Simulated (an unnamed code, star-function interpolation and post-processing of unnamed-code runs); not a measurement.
# Fermi Level Relative to the Conduction Band Edge in n-Type β-Ga₂O₃ at 600 K

## What is wanted

β-Ga₂O₃ is a wide-gap oxide for power devices that may run hot. Barrier heights, band offsets and defect charge states all need the distance between the Fermi level and the conduction band edge. This memo finds it for a free-electron density of $10^{18}$ cm⁻³ at 600 K, from the three curvature masses at the band minimum.

The gap is indirect, but only the electron valley matters here. It lies at Γ, so there is one valley, and no further valley of this band was found near the edge.

## Model

**Density of states.** Measure $E$ from the band edge and take the band as parabolic:

$$E=\frac{\hbar^2}{2}\left(\frac{k_1^2}{m_1}+\frac{k_2^2}{m_2}+\frac{k_3^2}{m_3}\right).$$

The scaling $k_i=\sqrt{m_i/m_0}\,q_i$ turns the ellipsoid into a sphere, $E=\hbar^2q^2/2m_0$, and multiplies volumes by $(m_1m_2m_3/m_0^3)^{1/2}$. With $2/(2\pi)^3$ states per unit volume of $k$-space and of crystal, both spins included, $g$ valleys hold below $E$

$$S(E)=\frac{g}{3\pi^2}\left(\frac{2m_dE}{\hbar^2}\right)^{3/2},\qquad m_d=(m_1m_2m_3)^{1/3}.$$

The density of states is the derivative,

$$D(E)=\frac{g}{2\pi^2}\left(\frac{2m_d}{\hbar^2}\right)^{3/2}\sqrt E .$$

**Carrier density.** Let $\eta$ be the Fermi level measured upward from the edge in units of $k_BT$, and $x=E/k_BT$. Integrating $D(E)$ times the Fermi function gives

$$n=N_cF_{1/2}(\eta),\qquad F_{1/2}(\eta)=\frac{2}{\sqrt\pi}\int_0^\infty\frac{\sqrt x\,dx}{e^{x-\eta}+1},$$

$$N_c=2g\left(\frac{2\pi m_dk_BT}{h^2}\right)^{3/2}.$$

**Inversion.** For $\eta<0$ the Fermi function expands in powers of $z=e^\eta$. Since $\int_0^\infty\sqrt x\,e^{-jx}dx=\sqrt\pi/(2j^{3/2})$,

$$u=\frac{n}{N_c}=z-\frac{z^2}{\sqrt8}+\frac{\sqrt3}{9}z^3-\dots$$

Solving for $z$ order by order gives

$$z=u+\frac{u^2}{\sqrt8}+\left(\frac14-\frac{\sqrt3}{9}\right)u^3+\dots$$

and its logarithm is the Joyce–Dixon series,

$$\eta=\ln u+\frac{u}{\sqrt8}-\left(\frac{\sqrt3}{9}-\frac{3}{16}\right)u^2+\dots$$

The first term alone is the Boltzmann result.

**Non-parabolicity.** In Kane's dispersion $E(1+\alpha E)$ replaces $E$ in $S(E)$. Differentiation then multiplies $D(E)$ by

$$\sqrt{1+\alpha E}\,(1+2\alpha E)=1+\tfrac52\alpha E+\tfrac78\alpha^2E^2+\dots$$

With the weight $\sqrt E\,e^{-E/k_BT}$ the mean of $E$ is $\tfrac32k_BT$, so to first order

$$N'=N_c\left(1+\tfrac{15}{4}\alpha k_BT\right).$$

## Data

The masses, $\alpha$ and the gap are computed with the PBE functional, but not at the equilibrium structure of PBE. The starting structure came from the Crystallography Open Database. The measured cell was kept, and the free atomic positions were relaxed with the LDA functional, in a separate run not listed here. The PBE forces on the atoms therefore need not vanish, and PBE finds the cell clearly compressed, so it would prefer a larger one.

The gap in the table is the PBE value and lies far below that of the real material. It does not enter the calculation and should not be used for barrier heights or band offsets.

| quantity | symbol | value | unit | origin |
| --- | --- | --- | --- | --- |
| temperature | $T$ | 600 | K | chosen condition |
| electron density | $n$ | 1.00×10¹⁸ | cm⁻³ | chosen condition |
| principal mass 1 of the conduction valley at the Γ point | $m_1$ | 0.232 | m₀ | computed [1] |
| principal mass 2 of the conduction valley at the Γ point | $m_2$ | 0.243 | m₀ | computed [1] |
| principal mass 3 of the conduction valley at the Γ point | $m_3$ | 0.252 | m₀ | computed [1] |
| number of equivalent valleys in the zone | $g$ | 1 | – | computed [1] |
| non-parabolicity α of E(1 + αE) = ħ²k²/2m, from the computed band at two small steps from the extremum, mean over the light directions | $\alpha$ | 0.32 | 1/eV | computed [1] |
| fundamental gap, indirect, from a point on a mirror plane, axis or lower-symmetry position that has no name to the Γ point (context) | $E_g$ | 2.43 | eV | computed [1] |

[1] Computed: unnamed code, DFT PBE, scalar-relativistic, plane waves, PAW.

Constants: $k_B$ = 8.6173×10⁻⁵ eV/K; $h$ = 6.6261×10⁻³⁴ J s; $k_B$ = 1.3806×10⁻²³ J/K; $m_0$ = 9.1094×10⁻³¹ kg; $\hbar$ = 1.0546×10⁻³⁴ J s.

## Working

Thermal energy:

$$k_BT=8.6173\times10^{-5}\ \text{eV/K}\times600\ \text{K}=0.05170\ \text{eV}$$

Density-of-states mass:

$$m_d=(0.232\times0.243\times0.252)^{1/3}\,m_0=0.242\,m_0$$

Effective density of states for a free-electron mass, with $10^{-6}$ converting m⁻³ to cm⁻³:

$$N_0=2\left(\frac{2\pi\times9.1094\times10^{-31}\times1.3806\times10^{-23}\times600}{(6.6261\times10^{-34})^2}\right)^{3/2}\times10^{-6}=7.097\times10^{19}\ \text{cm}^{-3}$$

For the single valley:

$$N_c=1\times0.242^{3/2}\times7.097\times10^{19}=8.45\times10^{18}\ \text{cm}^{-3}$$

Reduced density:

$$u=\frac{1.000\times10^{18}}{8.45\times10^{18}}=0.1183$$

Boltzmann statistics give $\eta_B=\ln0.1183=-2.135$. The full series gives

$$\eta=-2.135+0.04183-6.928\times10^{-5}=-2.093$$

Degeneracy thus raises the Fermi level by only about 2 meV. Its distance below the edge is

$$\delta=-\eta k_BT=2.093\times0.05170\ \text{eV}=108.2\ \text{meV}$$

With non-parabolicity:

$$N'=8.45\times10^{18}\,(1+3.75\times0.32\times0.05170)=8.97\times10^{18}\ \text{cm}^{-3}$$

The reduced density becomes $u'=1.000\times10^{18}/(8.97\times10^{18})=0.1115$, and

$$\eta'=\ln0.1115+\frac{0.1115}{\sqrt8}-6.152\times10^{-5}=-2.154$$

$$\delta'=2.154\times0.05170\ \text{eV}=111.4\ \text{meV}$$

## Check against the full bands

The reference is also computed. It finds the chemical potential at the same density from PBE bands interpolated over the whole zone. It is given to the nearest meV, but the interpolation near the band edge can add an error of several meV, as discussed below.

| quantity | model | reference value | unit | model less reference |
| --- | --- | --- | --- | --- |
| Fermi level from the edge, parabolic valleys | 108.2 | 107 (a) | meV | +1.2 |
| Fermi level from the edge, first-order non-parabolic | 111.4 | 107 (a) | meV | +4.4 |

(a) Full calculation: star-function interpolation and post-processing of unnamed-code runs, DFT PBE, scalar-relativistic, plane waves, PAW.

The parabolic estimate agrees with the reference. The non-parabolic one, which should describe the band better, places the Fermi level 4.4 meV deeper than the reference does. That corresponds to an effective density of states roughly 8% above the one implied by the reference.

- **Truncation of the Kane expansion** is too small to matter: the next term changes $N'$ by roughly a thousandth.
- **Higher bands** play no part: the next one at Γ lies roughly 3 eV above the edge. Added states would in any case push the reference deeper, which is the wrong direction.
- **An overestimated $\alpha$** has the right sign. The whole correction is only 3.2 meV, however, so $\alpha$ would have to vanish to remove most of the miss. The computed band rules that out, since away from Γ it falls clearly below the parabola.
- **Interpolation in the reference** is the likely cause. The bands were computed on a 10 × 10 × 6 mesh, whose points nearest Γ lie roughly 0.1 to 0.2 Å⁻¹ away. A parabola of this mass is there some 0.2 to 0.6 eV above the edge, several $k_BT$. The curvature felt by thermal electrons is therefore set largely by the interpolation, and an error of 5 to 6% in mass would suffice. The full calculation is consistent with this: its interpolated bands have a density-of-states mass of roughly 0.23 $m_0$ at 300 K, below the curvature mass by about the amount needed. That figure is itself rough and comes from the same interpolation, so it supports the explanation without proving it.

The close parabolic agreement is therefore not evidence that the band is parabolic.

## Answer and doubt

The Fermi level lies about 0.11 eV below the conduction band edge. The few meV between the estimates matter less than the functional, whose error is shared by estimate and reference. PBE usually makes light masses too small, as it does the gap. If the true masses are 10 to 20% larger, a rough allowance, the Fermi level lies some 8 to 15 meV deeper.

That allowance is for the functional alone. Estimate and reference also share the structure, with its LDA positions and a cell that PBE would expand, so their agreement does not test it. Its effect on the masses is not estimated here.

The density used is that of free electrons, not of donors. Incomplete ionisation, band tails and gap narrowing are outside both calculations.

## What would do better

A reference run on a denser mesh around Γ would test whether the interpolation accounts for the whole miss. For the real material, masses from a hybrid functional or a quasiparticle calculation, or a measured electron mass, would help more. Repeating the PBE masses with first the positions and then the cell relaxed in PBE would show how much the structure matters. A Hall measurement at 600 K should supply $n$, since a 10% error in it moves the Fermi level by about 5 meV.

## Rule of thumb

For a free-electron density up to about a tenth of $N_c$, the Fermi level lies $k_BT\ln(N_c/n)$ below the edge, to within about $0.04\,k_BT$ for a parabolic valley. A 10% error in $m_d$ adds about $0.15\,k_BT$.

The rule needs a single dominant valley and a small $\alpha k_BT$. It also weakens on cooling: $N_c$ falls as $T^{3/2}$, so at 300 K the same density is already about a third of $N_c$, and the term $u/\sqrt8$ must be kept.

Measured cost of this study's runs, whether or not they are used above (unnamed code, Ga2O3, 10 atoms, k-mesh 10×10×6, cutoff 420 eV), all on 4 threads of Intel Xeon at 2.50GHz (Skylake/Cascade Lake), shared host:

| run | level | dense mesh | wall time |
| --- | --- | --- | --- |
| relaxation of atoms | LDA | – | 2.6 min |
| SCF | PBE | – | 34 s |
| SCF, dense-mesh levels and bands, from a saved state | PBE | 10×10×6 | 47 s |
| SCF and states at listed k-points, from a saved state | PBE | – | 38 s |

Each time is that of one step. Some steps read the files of earlier runs, which need not all be listed here.
